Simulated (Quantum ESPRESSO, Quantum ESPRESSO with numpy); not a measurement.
# Strain and the band edges of MgS (Niningerite), part 2 of 2

What does a small strain do to the gap and valleys of MgS (Niningerite)?

Quantum ESPRESSO 7.5; DFT PBEsol, scalar-relativistic, plane waves, PseudoDojo norm-conserving pseudopotentials.

So far. Step 4 (Ground state of the strained cell: uniform, +1 %): The run ends at a pressure of -2.95 GPa. Step 8 (Ground state of the strained cell: along z, +1 %): The run ends at a pressure of -1.57 GPa.

**10. Ground state of the strained cell: along z, -1 %**

The opposite sign, so that central differences cancel the even orders.

The cell differs from the one that the last finished run ended in (a 3.698 → 3.661 Å, b 3.698 → 3.661 Å, α 60.2 → 59.8°, β 60.2 → 59.8°, γ 59.7 → 60.3°).

Contents of scf.in:

```
 &control
    calculation='scf',
    prefix='x',
    outdir='./tmp',
    pseudo_dir='./pseudo',
    tprnfor=.true.,
    tstress=.true.,
 /
 &system
    ibrav=0,
    nat=2,
    ntyp=2,
    ecutwfc=84.0,
    occupations='fixed',
    nbnd=10,
 /
 &electrons
    conv_thr=1.0d-10,
    mixing_beta=0.7,
    electron_maxstep=100,
 /
ATOMIC_SPECIES
 Mg     24.3050  Mg.upf
 S      32.0600  S.upf
CELL_PARAMETERS angstrom
     0.000000000    2.601650000    2.575633500
     2.601650000    0.000000000    2.575633500
     2.601650000    2.601650000    0.000000000
ATOMIC_POSITIONS crystal
 Mg     0.000000000   0.000000000   0.000000000
 S      0.500000000   0.500000000   0.500000000
K_POINTS automatic
 6 6 6 0 0 0
```

Started as:

```bash
$ OMP_NUM_THREADS=1 mpirun -n 4 pw.x -nk 4 -in scf.in > scf.out
```

The program printed:

```text
[banner, memory and clock lines left out]
Program PWSCF v.7.5

     Message from routine setup:
     using ibrav=0 with symmetry is DISCOURAGED, use correct ibrav instead

     G-vector sticks info

     bravais-lattice index     =            0
     lattice parameter (alat)  =       6.9182  a.u.
     unit-cell volume          =     235.2927 (a.u.)^3
     number of atoms/cell      =            2
     number of atomic types    =            2
     number of electrons       =        16.00
[...]
atom    2 type  2   force =     0.00000000    0.00000000    0.00000000

     Total force =     0.000000     Total SCF correction =     0.000000

     Computing stress (Cartesian axis) and pressure

          total   stress  (Ry/bohr**3)                   (kbar)     P=       -0.78
  -0.00003086   0.00000000  -0.00000000           -4.54        0.00       -0.00
   0.00000000  -0.00003086  -0.00000000            0.00       -4.54       -0.00
  -0.00000000   0.00000000   0.00004583           -0.00        0.00        6.74

     XML data file, charge density, pseudopotentials, collected wavefunctions
[key lines of the parts left out:]
!    total energy              =    -140.86238886 Ry
convergence has been achieved in   9 iterations
```

Run time: 6.3 s. Hardware: 4 MPI ranks of Arm Neoverse V1, shared host; peak memory 0.33 GiB; 25 s of CPU time.

The run ends at a pressure of -0.08 GPa.

**11. Strained cell: along z, -1 %**

Contents of bands.in:

```
 &control
  verbosity = 'high'
    calculation='bands',
    prefix='x',
    outdir='./tmp',
    pseudo_dir='./pseudo',
 /
 &system
  nbnd = 16
    ibrav=0,
    nat=2,
    ntyp=2,
    ecutwfc=84.0,
    occupations='fixed',
 /
 &electrons
  diago_full_acc = .true.
  diago_thr_init = 1.0d-9
    conv_thr=1.0d-10,
    mixing_beta=0.7,
    electron_maxstep=100,
 /
ATOMIC_SPECIES
 Mg     24.3050  Mg.upf
 S      32.0600  S.upf
CELL_PARAMETERS angstrom
     0.000000000    2.601650000    2.575633500
     2.601650000    0.000000000    2.575633500
     2.601650000    2.601650000    0.000000000
ATOMIC_POSITIONS crystal
 Mg     0.000000000   0.000000000   0.000000000
 S      0.500000000   0.500000000   0.500000000
K_POINTS crystal
 4
   0.000000000  0.500000000  0.500000000 1
   0.500000000  0.000000000  0.500000000 1
   0.500000000  0.500000000  0.000000000 1
   0.000000000  0.000000000  0.000000000 1
```

Started as:

```bash
$ OMP_NUM_THREADS=1 mpirun -n 4 pw.x -nk 4 -in bands.in > bands.out
```

The program printed:

```text
[banner, memory and clock lines left out]
Program PWSCF v.7.5

     Atomic positions and unit cell read from directory:
     ./tmp/x.save/

     Message from routine setup:
     using ibrav=0 with symmetry is DISCOURAGED, use correct ibrav instead

     G-vector sticks info

     bravais-lattice index     =            0
     lattice parameter (alat)  =       6.9182  a.u.
     unit-cell volume          =     235.2927 (a.u.)^3
     number of atoms/cell      =            2
     number of atomic types    =            2
     number of electrons       =        16.00
[...]
-67.9553 -34.9076 -34.9038 -34.9009  -4.5837   2.1254   4.6770   4.7641
     9.1699  10.6664  18.3584  19.1460  19.6840  19.9645  21.9275  22.1172

          k = 0.0000 0.7036 0.0000 (  3034 PWs)   bands (ev):

   -67.9553 -34.9076 -34.9038 -34.9009  -4.5837   2.1254   4.6770   4.7641
[...]
k = 0.0000 0.0000 0.7107 (  3050 PWs)   bands (ev):

[...]
k = 0.0000 0.0000 0.0000 (  3079 PWs)   bands (ev):

   -67.9557 -34.9013 -34.9013 -34.8982  -6.3062   6.4006   6.4454   6.4454
    10.0975  14.2313  14.2313  14.3350  16.6330  16.7704  18.7658  19.5409

     XML data file, pseudopotentials, collected wavefunctions
```

The job ended after 1.3 s (4 MPI ranks; peak memory 0.33 GiB).

From the highest filled level of the list; bands 1 to 8 are filled. Levels at the listed points:

```
 k1   k2   k3  band 6 (eV)  band 7 (eV)  band 8 (eV)  band 9 (eV)  band 10 (eV)  band 11 (eV)
  0  0.5  0.5        -4.32       -1.768       -1.681        2.724         4.221         11.91
0.5    0  0.5        -4.32       -1.768       -1.681        2.724         4.221         11.91
0.5  0.5    0       -4.307       -1.771       -1.771        2.672         4.184         12.02
  0    0    0      -0.0448            0            0        3.652         7.786         7.786
```

**12. Ground state of the strained cell: shear along [111], +1 %**

A shear along [111] gives the trigonal potential and C44.

The cell differs from the one that the last finished run ended in (a 3.661 → 3.716 Å, b 3.661 → 3.716 Å, c 3.679 → 3.716 Å, α 59.8 → 58.7°, β 59.8 → 58.7°, γ 60.3 → 58.7°).

scf.in: that of step 10 with these lines changed.

```diff
@@ -25,5 +25,5 @@
 CELL_PARAMETERS angstrom
-     0.000000000    2.601650000    2.575633500
-     2.601650000    0.000000000    2.575633500
-     2.601650000    2.601650000    0.000000000
+     0.052033000    2.627666500    2.627666500
+     2.627666500    0.052033000    2.627666500
+     2.627666500    2.627666500    0.052033000
 ATOMIC_POSITIONS crystal
```

Started as:

```bash
$ OMP_NUM_THREADS=1 mpirun -n 4 pw.x -nk 4 -in scf.in > scf.out
```

The program printed:

```text
[banner, memory and clock lines left out]
Program PWSCF v.7.5

     Message from routine setup:
     using ibrav=0 with symmetry is DISCOURAGED, use correct ibrav instead

     G-vector sticks info

     bravais-lattice index     =            0
     lattice parameter (alat)  =       7.0231  a.u.
     unit-cell volume          =     237.5985 (a.u.)^3
     number of atoms/cell      =            2
     number of atomic types    =            2
     number of electrons       =        16.00
[...]
atom    2 type  2   force =    -0.00000000    0.00000000   -0.00000000

     Total force =     0.000000     Total SCF correction =     0.000000

     Computing stress (Cartesian axis) and pressure

          total   stress  (Ry/bohr**3)                   (kbar)     P=       -8.36
  -0.00005684  -0.00007510  -0.00007510           -8.36      -11.05      -11.05
  -0.00007510  -0.00005684  -0.00007510          -11.05       -8.36      -11.05
  -0.00007510  -0.00007510  -0.00005684          -11.05      -11.05       -8.36

     XML data file, charge density, pseudopotentials, collected wavefunctions
[key lines of the parts left out:]
!    total energy              =    -140.86185184 Ry
convergence has been achieved in   9 iterations
```

Wall time 6.6 s (4 MPI ranks); peak memory 0.33 GiB.

The run ends at a pressure of -0.84 GPa.

**13. Strained cell: shear along [111], +1 %**

bands.in: that of step 11 with these lines changed.

```diff
@@ -26,5 +26,5 @@
 CELL_PARAMETERS angstrom
-     0.000000000    2.601650000    2.575633500
-     2.601650000    0.000000000    2.575633500
-     2.601650000    2.601650000    0.000000000
+     0.052033000    2.627666500    2.627666500
+     2.627666500    0.052033000    2.627666500
+     2.627666500    2.627666500    0.052033000
 ATOMIC_POSITIONS crystal
```

Started as:

```bash
$ OMP_NUM_THREADS=1 mpirun -n 4 pw.x -nk 4 -in bands.in > bands.out
```

The program printed:

```text
[banner, memory and clock lines left out]
Program PWSCF v.7.5

     Atomic positions and unit cell read from directory:
     ./tmp/x.save/

     Message from routine setup:
     using ibrav=0 with symmetry is DISCOURAGED, use correct ibrav instead

     G-vector sticks info

     bravais-lattice index     =            0
     lattice parameter (alat)  =       7.0231  a.u.
     unit-cell volume          =     237.5985 (a.u.)^3
     number of atoms/cell      =            2
     number of atomic types    =            2
     number of electrons       =        16.00
[...]
-68.0914 -35.0430 -35.0398 -35.0332  -4.6564   2.0703   4.4925   4.7450
     9.0050  10.5900  18.1129  18.9992  19.6142  19.6188  21.7975  21.8789

          k =-0.0071 0.7144-0.0071 (  3090 PWs)   bands (ev):

   -68.0914 -35.0430 -35.0398 -35.0332  -4.6564   2.0703   4.4925   4.7450
[...]
k =-0.0071-0.0071 0.7144 (  3090 PWs)   bands (ev):

[...]
k = 0.0000 0.0000 0.0000 (  3095 PWs)   bands (ev):

   -68.0918 -35.0374 -35.0374 -35.0302  -6.3609   6.1322   6.4149   6.4149
     9.8873  13.8559  14.3299  14.3299  16.5882  16.5882  18.5896  19.4255

     XML data file, pseudopotentials, collected wavefunctions
```

Run time: 1.3 s. Hardware: 4 MPI ranks; peak memory 0.33 GiB; 5 s of CPU time.

From the highest filled level of the list; bands 1 to 8 are filled. Levels at the listed points:

```
 k1   k2   k3  band 6 (eV)  band 7 (eV)  band 8 (eV)  band 9 (eV)  band 10 (eV)  band 11 (eV)
  0  0.5  0.5       -4.345       -1.922        -1.67         2.59         4.175          11.7
0.5    0  0.5       -4.345       -1.922        -1.67         2.59         4.175          11.7
0.5  0.5    0       -4.345       -1.922        -1.67         2.59         4.175          11.7
  0    0    0      -0.2827            0            0        3.472         7.441         7.915
```

**14. Ground state of the strained cell: shear along [111], -1 %**

The same strain reversed: the difference of the two runs gives the linear term.

The cell differs from the one that the last finished run ended in (a 3.716 → 3.643 Å, b 3.716 → 3.643 Å, c 3.716 → 3.643 Å, α 58.7 → 61.3°, β 58.7 → 61.3°, γ 58.7 → 61.3°).

scf.in: that of step 12 with these lines changed.

```diff
@@ -25,5 +25,5 @@
 CELL_PARAMETERS angstrom
-     0.052033000    2.627666500    2.627666500
-     2.627666500    0.052033000    2.627666500
-     2.627666500    2.627666500    0.052033000
+    -0.052033000    2.575633500    2.575633500
+     2.575633500   -0.052033000    2.575633500
+     2.575633500    2.575633500   -0.052033000
 ATOMIC_POSITIONS crystal
```

Started as:

```bash
$ OMP_NUM_THREADS=1 mpirun -n 4 pw.x -nk 4 -in scf.in > scf.out
```

The program printed:

```text
[banner, memory and clock lines left out]
Program PWSCF v.7.5

     Message from routine setup:
     using ibrav=0 with symmetry is DISCOURAGED, use correct ibrav instead

     G-vector sticks info

     bravais-lattice index     =            0
     lattice parameter (alat)  =       6.8840  a.u.
     unit-cell volume          =     237.5976 (a.u.)^3
     number of atoms/cell      =            2
     number of atomic types    =            2
     number of electrons       =        16.00
[...]
atom    2 type  2   force =     0.00000000   -0.00000000   -0.00000000

     Total force =     0.000000     Total SCF correction =     0.000000

     Computing stress (Cartesian axis) and pressure

          total   stress  (Ry/bohr**3)                   (kbar)     P=       -8.36
  -0.00005685   0.00007062   0.00007062           -8.36       10.39       10.39
   0.00007062  -0.00005685   0.00007062           10.39       -8.36       10.39
   0.00007062   0.00007062  -0.00005685           10.39       10.39       -8.36

     XML data file, charge density, pseudopotentials, collected wavefunctions
[key lines of the parts left out:]
!    total energy              =    -140.86186631 Ry
convergence has been achieved in   9 iterations
```

Wall time 6.6 s (4 MPI ranks); peak memory 0.33 GiB; 26 s of CPU time.

The run ends at a pressure of -0.84 GPa.

**15. Strained cell: shear along [111], -1 %**

bands.in: that of step 13 with these lines changed.

```diff
@@ -26,5 +26,5 @@
 CELL_PARAMETERS angstrom
-     0.052033000    2.627666500    2.627666500
-     2.627666500    0.052033000    2.627666500
-     2.627666500    2.627666500    0.052033000
+    -0.052033000    2.575633500    2.575633500
+     2.575633500   -0.052033000    2.575633500
+     2.575633500    2.575633500   -0.052033000
 ATOMIC_POSITIONS crystal
```

Started as:

```bash
$ OMP_NUM_THREADS=1 mpirun -n 4 pw.x -nk 4 -in bands.in > bands.out
```

The program printed:

```text
[banner, memory and clock lines left out]
Program PWSCF v.7.5

     Atomic positions and unit cell read from directory:
     ./tmp/x.save/

     Message from routine setup:
     using ibrav=0 with symmetry is DISCOURAGED, use correct ibrav instead

     G-vector sticks info

     bravais-lattice index     =            0
     lattice parameter (alat)  =       6.8840  a.u.
     unit-cell volume          =     237.5976 (a.u.)^3
     number of atoms/cell      =            2
     number of atomic types    =            2
     number of electrons       =        16.00
[...]
-68.0913 -35.0442 -35.0364 -35.0352  -4.6564   2.0704   4.4894   4.7482
     9.0045  10.5909  18.1180  18.9983  19.5362  19.6916  21.7930  21.8865

          k = 0.0071 0.7002 0.0071 (  3090 PWs)   bands (ev):

   -68.0913 -35.0442 -35.0364 -35.0352  -4.6564   2.0704   4.4894   4.7482
[...]
k = 0.0071 0.0071 0.7002 (  3090 PWs)   bands (ev):

[...]
k = 0.0000 0.0000 0.0000 (  3065 PWs)   bands (ev):

   -68.0917 -35.0395 -35.0326 -35.0326  -6.3609   6.2320   6.2320   6.4976
     9.8906  13.9930  13.9930  14.5269  16.5885  16.5885  18.5926  19.4099

     XML data file, pseudopotentials, collected wavefunctions
```

It took 1.3 s on 4 MPI ranks; peak memory 0.33 GiB; 5 s of CPU time.

From the highest filled level of the list; bands 1 to 8 are filled. Levels at the listed points:

```
 k1   k2   k3  band 6 (eV)  band 7 (eV)  band 8 (eV)  band 9 (eV)  band 10 (eV)  band 11 (eV)
  0  0.5  0.5       -4.427       -2.008       -1.749        2.507         4.093         11.62
0.5    0  0.5       -4.427       -2.008       -1.749        2.507         4.093         11.62
0.5  0.5    0       -4.427       -2.008       -1.749        2.507         4.093         11.62
  0    0    0      -0.2656      -0.2656            0        3.393         7.495         7.495
```

**16. Deformation potentials**

Levels of different cells share no zero. Differences between bands need none; single edges are taken against the potential at the nuclei and a deep semicore band.

This step: DFT PBEsol, scalar-relativistic, plane waves, PseudoDojo norm-conserving pseudopotentials (Quantum ESPRESSO with numpy post-processing).

Numbers from this step:

- bulk modulus: 74.8 GPa
- conduction volume potential: 0.076 eV, from the deepest semicore band
- valence volume potential: 2.093 eV, from the deepest semicore band
- C11: 144.6 GPa
- C12: 39.7 GPa
- C44: 53.6 GPa
- shear deformation potential b: 1.461 eV (Bir-Pikus, valence band at Γ)
- shear deformation potential d: -5.276 eV (Bir-Pikus, valence band at Γ)
- Ξu of the X valleys: 5.215 eV, Herring-Vogt Xi_u of that conduction valley
- effective acoustic potentials: 3.51, 6.95 eV, electrons and holes, as the scattering model takes them: the volume part, with a shear part where a uniaxial potential or b and d were obtained; below cubic symmetry the r.m.s. over the strain directions that were run, each counted once
- volume deformation potential of the gap: -2.017 eV, dE_gap/dlnV
- pressure coefficient of the gap: 27 meV/GPa

Central differences at +-0.01; hydro per unit volume strain; trig: xy = yz = xz; mean over a degenerate set; potential at the nuclei: smooth potential under a Gaussian of 0.2 Å, mean over atoms; neither reference gives absolute potentials. Deformation, by row:

```
strain        band  point  kx (Å⁻¹)  ky (Å⁻¹)  kz (Å⁻¹)  dE/d(strain), from the electrostatic potential at the nuclei (eV)  the same from the deepest semicore band (eV)  lowest branch less the mean (eV)  highest branch less the mean (eV)
 hydro  conduction      X    -1.208         0         0                                                             -1.135                                         0.076                                 -                                  -
 hydro     valence      Γ         0         0         0                                                              0.883                                         2.093                                 0                                  0
    zz  conduction      X    -1.208         0         0                                                             -2.873                                        -1.664                                 -                                  -
    zz  conduction      X         0         0    -1.208                                                              2.343                                         3.552                                 -                                  -
    zz     valence      Γ         0         0         0                                                              0.886                                         2.095                            -1.461                              2.921
  trig  conduction      X    -1.208         0         0                                                              0.029                                          0.03                                 -                                  -
  trig     valence      Γ         0         0         0                                                               0.01                                         0.012                            -18.28                              9.138
```

One per cent more volume, by uniform scaling, moves the gap of 2.70 eV by -20 meV.

**17. Summary of results**

| Property | Result |
| --- | --- |
| bulk modulus | 74.8 GPa |
| conduction volume potential | 0.076 eV, from the deepest semicore band |
| valence volume potential | 2.093 eV, from the deepest semicore band |
| C11 | 144.6 GPa |
| C12 | 39.7 GPa |
| C44 | 53.6 GPa |
| shear deformation potential b | 1.461 eV (Bir-Pikus, valence band at Γ) |
| shear deformation potential d | -5.276 eV (Bir-Pikus, valence band at Γ) |
| Ξu of the X valleys | 5.215 eV, Herring-Vogt Xi_u of that conduction valley |
| effective acoustic potentials | 3.51, 6.95 eV, electrons and holes, as the scattering model takes them: the volume part, with a shear part where a uniaxial potential or b and d were obtained; below cubic symmetry the r.m.s. over the strain directions that were run, each counted once |
| volume deformation potential of the gap | -2.017 eV, dE_gap/dlnV |
| pressure coefficient of the gap | 27 meV/GPa |

**Reading.** The gap changes by -2.02 eV per unit of uniform volume strain, and by 27 meV per GPa of hydrostatic pressure. Uniform shrinking of the cell opens the gap. A stretch along a cube axis splits the equivalent conduction valleys, which repopulates them and changes the conductivity mass. Differences between bands need no reference. Shifts of a single edge depend on the reference, and neither one used here is absolute. Without spin–orbit coupling the valence top is threefold; the coupling would split off one band and change the heavy-hole masses.

[Launcher and loader lines and one remark on files are left out of these logs.]

[Logs are printed without paths, hosts, clocks, repeated set-up lines and the standing remarks that a program may print on its own settings, such as how far it seeks lower states.]

[Hosts, paths, dates, database ids (printed as entryN), source tags and the programs' standing remarks are cut or masked in the printed files.]
